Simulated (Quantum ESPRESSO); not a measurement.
# CsH: heat capacity C_V against temperature, fitted and tested on a withheld row

The database entry behind the starting cell differs from later determinations by our own check (0.1 to 0.3 % short, probably kX units), so it need not match the best structure at ambient conditions.

System: CsH, 1 Cs and 1 H in the cell, space group Fm-3m. Cell as run: a = 4.309, b = 4.309, c = 4.309 Å, angles 60.0, 60.0, 60.0°, 2 atoms. From the study “CsH (Fm-3m): interpolated phonons against the q mesh”.

Method: DFT LDA, scalar-relativistic, plane waves, PseudoDojo norm-conserving pseudopotentials (Quantum ESPRESSO 7.5). Settings shared by all rows: cutoff 74 Ry, 6×6×6 k-mesh, fixed occupations, 2×2×2 q-mesh, acoustic sum rule “simple”, DOS mesh 13×13×13. The two densest meshes still part, so the bands between solved points are not converged. Each mesh is exact only on its own points: even meshes hold the zone-boundary points at one half, odd ones interpolate them. These are harmonic frequencies at zero temperature: anharmonic shifts and linewidths and thermal expansion are left out. Spin-orbit coupling is left out, which can matter for the heavy elements here.

Harmonic thermodynamic functions per atom, summed over the density of states scaled to three modes an atom; melting is ignored.

The table, with one value held back:

```
temperature (K)  heat capacity C_V (J/mol-atom/K)
              0                              0.00
             50                             10.91
            100                             12.34
            200                             16.09
            300                             19.41
            400                             21.35
            500                             22.48
            600                             23.16
            700                                 ?
            800                             23.90
            900                             24.11
           1000                             24.26
```

Q: Fit the rows given and predict the heat capacity C_V at temperature = 700 K.

**Law.** At high temperature the harmonic heat capacity approaches 3R as C_V = 3R (1 − Θ²/20T² + b/T⁴), a parabola in 1/T², with Θ the second-moment Debye temperature. Only rows above 0.85 × 3R are used. In symbols, C_V = c0 + c1 w + c2 w², w = 10⁴/T², with heat capacity C_V in J/mol-atom/K.

**Fit.** Least squares on 6 rows gives c0 = 24.9258, c1 = -68.4092 and c2 = 179.324.

```
temperature (K)         w  computed     fit  computed − fit
            400    0.0625     21.35  21.351          -0.001
            500      0.04     22.48  22.476           0.004
            600  0.027778     23.16  23.164          -0.004
            800  0.015625     23.90  23.901          -0.001
            900  0.012346     24.11  24.109           0.001
           1000      0.01     24.26  24.260           0.000
```

The intercept, 24.93, stands against 3R = 24.94 J/(mol K). From the linear term, Θ = √(−20 × 10⁴ c1 / c0) = 741 K.

**Prediction.** At temperature = 700 K, w = 0.020408, so the law predicts 23.604 J/mol-atom/K. The computed value is 23.60 J/mol-atom/K, within one unit of its last digit of the prediction. The row lies between fitted rows, so this is an interpolation. The miss is of the size of the rounding of the printed values.

Wall times in the study that this comes from, which may hold more runs than are used here (LDA, CsH, 2 atoms, k-mesh 6×6×6, cutoff 74 Ry), on shared hosts:

| program | run | q-mesh | hardware | wall time |
| --- | --- | --- | --- | --- |
| Quantum ESPRESSO's pw.x | SCF | – | 2 MPI ranks of Intel Xeon Platinum 8559C (Emerald Rapids) | 7.5 s |
| Quantum ESPRESSO's ph.x | phonons by linear response | 2×2×2 | 2 MPI ranks of Intel Xeon Platinum 8559C (Emerald Rapids) | 5.7 min |
| Quantum ESPRESSO's matdyn.x | phonon density of states | 2×2×2 | 1 thread of Intel Xeon Platinum 8559C (Emerald Rapids) | 7.7 s |

Each time is that of one step. Some steps read the files of earlier runs, which need not all be listed here.

[Host names and launcher messages were left out of these logs when they were recorded.]

[Logs are printed without paths, hosts, clocks, repeated set-up lines and the standing remarks that a program may print on its own settings, such as how far it seeks lower states.]

[Hosts, paths, dates, database ids (printed as entryN), source tags and the programs' standing remarks are cut or masked in the printed files.]
